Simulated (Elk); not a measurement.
## BeSe (F-43m): refractive index against wavelength

The refractive index of BeSe (F-43m) below the direct gap (4.70 eV on the mesh) is read from one computed spectrum, n = √(Re ε).

Symmetry: F-43m, No. 216, cubic system. Conventional cell: a = 5.070 Å, b = 5.070 Å, c = 5.070 Å, α = 90.00°, β = 90.00°, γ = 90.00°. Se on site c has 4 Be at 2.20 Å as nearest neighbours. Around Be on site a lie 4 Se at 2.20 Å.

Method: Elk 11.2.3 (patched build), PBE, independent particles, k-mesh 12×12×12, Lorentzian half width 0.15 eV.

Launch of the response step: `OMP_NUM_THREADS=4 elk`. The run took 23 s, its band step included, on 4 threads of Arm Neoverse V1, on a shared host.

```
wavelength (nm)  photon energy E (eV)       n
           1064                 1.165  2.5818
            850                 1.459  2.6017
            700                 1.771  2.6288
            633                 1.959  2.6483
            532                 2.331  2.6954
            450                 2.755       ?
            405                 3.061  2.8298
```

In the single-oscillator model n² − 1 = E₀E_d/(E₀² − E²), so 1/(n² − 1) = E₀/E_d − E²/(E₀E_d) is linear in E².

Working, on the rows shown:

| x = E² (eV²) | y = 1/(n² − 1) |
| --- | --- |
| 1.35784 | 0.176501 |
| 2.12762 | 0.173345 |
| 3.13716 | 0.169188 |
| 3.83641 | 0.166293 |
| 5.43137 | 0.159612 |
| 9.37179 | 0.142699 |

Means: x̄ = 4.2104, ȳ = 0.16461. Σ(x − x̄)(y − ȳ) = -0.1768, Σ(x − x̄)² = 41.9. Slope = -0.1768 / 41.9 = -0.004221; intercept = ȳ − slope · x̄ = 0.18238. Turned back into n, the line misses the rows shown by at most 0.0012.

**Question.** Predict the last column of the withheld row from the fit.

**Answer.** At x = 7.5912 the line gives y = 0.15034, that is 2.7662. The run gave 2.7654, so the interpolation is off by 0.00078, 0.3 % of the range in the table.

Refitted with all rows, the slope is -0.004216 and the intercept 0.18237. These give E₀ = √(intercept/−slope) = 6.58 eV and E_d = E₀/intercept = 36.1 eV; E₀ is 1.4 times the direct gap. The electronic limit at long wavelengths, without lattice vibrations, is n = √(1 + 1/intercept) = 2.546. The cell comes from an older database entry, whose edges can be off by a per cent or so. Excitons are left out and so are local fields; PBE gaps are as a rule too small. The values come from a sum over the points of one k-mesh and carry its error, which grows as the direct gap shrinks. Spin-orbit coupling is left out.

[Logs are printed without paths, hosts, clocks, repeated set-up lines and the standing remarks that a program may print on its own settings, such as how far it seeks lower states.]
